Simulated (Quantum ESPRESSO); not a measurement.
Records of electronic-structure calculations.

InAs (F-43m): converging a phonon run. Symmetry: F-43m, No. 216, cubic system. Conventional cell: a = 6.021 Å, b = 6.021 Å, c = 6.021 Å, α = 90.00°, β = 90.00°, γ = 90.00°. Nearest to In lie 4 As at 2.61 Å. As has 4 In at 2.61 Å nearest. Farther neighbours are not listed. The calculation used DFT LDA, scalar-relativistic, plane waves, GBRV ultrasoft pseudopotentials in Quantum ESPRESSO 7.5, with cutoff 50 Ry, 10×10×10 k-mesh, Marzari-Vanderbilt occupations, smearing width 0.02 Ry, response threshold 1.00e-18, q point (0, 0, 0) in one of its runs. The space group after relaxation is F-43m, the volume per atom is 27.3 Å³ and the highest optical zone-centre mode (no LO-TO term) is 217.4 cm⁻¹. The imaginary optical modes at the zone centre (no q mesh in this session) are none and the shift between the two tightest values of k divisions is 0.0100 cm⁻¹. The step to the tightest k divisions moves no mode (acoustic ones at Γ apart) by more than 0.05 cm⁻¹, and from k divisions 10 on these modes hold within 1 cm⁻¹ of the tightest run. Over the series in k divisions the highest listed mode runs from 211.0 to 217.3 cm⁻¹ and the CPU time spans a factor of 5.4. The database entry behind the starting cell differs from later determinations by our own check (about 0.4 % short). These are harmonic frequencies at zero temperature: anharmonic shifts and linewidths and thermal expansion are left out. In a metal the frequencies hang on the k mesh and the smearing, most of all near Kohn anomalies.

```xyz
2
Lattice="-3.0104 0.0000 3.0104 0.0000 3.0104 3.0104 -3.0104 3.0104 0.0000" Properties=species:S:1:pos:R:3 pbc="T T T"
In    0.0000    0.0000    0.0000
As   -1.5052    1.5052    1.5052
```

Wall times in the study that this comes from, which may hold more runs than are used here (LDA, InAs, 2 atoms), on shared hosts:

| program | run | k-mesh | cutoff | hardware | runs | wall time |
| --- | --- | --- | --- | --- | --- | --- |
| Quantum ESPRESSO's pw.x | SCF | 4×4×4 to 16×16×16 | 50 Ry | 8 MPI ranks of Arm Neoverse V2 | 8 | 2.6 to 14 s each |
| Quantum ESPRESSO's pw.x | cell relaxation | 10×10×10 | 60 Ry | 8 MPI ranks of Arm Neoverse V2 | 1 | 35 s |
| Quantum ESPRESSO's ph.x | phonons by linear response | 10×10×10 to 16×16×16 | 50 Ry | 8 MPI ranks of Arm Neoverse V2 | 5 | 79 s to 3.2 min each |
| Quantum ESPRESSO's dynmat.x | zone-centre modes, IR and Raman | 10×10×10 | 50 Ry | 1 thread of Arm Neoverse V2 | 1 | 0.45 s |
| Quantum ESPRESSO's ph.x | phonons by linear response (altered settings) | 4×4×4 to 8×8×8 | 50 Ry | 8 MPI ranks of Arm Neoverse V2 | 3 | 36 to 63 s each |

Each time is that of one step. Some steps read the files of earlier runs, which need not all be listed here.

[Host names and launcher messages were left out of these logs when they were recorded.]

[Logs are printed without paths, hosts, clocks, repeated set-up lines and the standing remarks that a program may print on its own settings, such as how far it seeks lower states.]

[Hosts, paths, dates, database ids (printed as entryN), source tags and the programs' standing remarks are cut or masked in the printed files.]
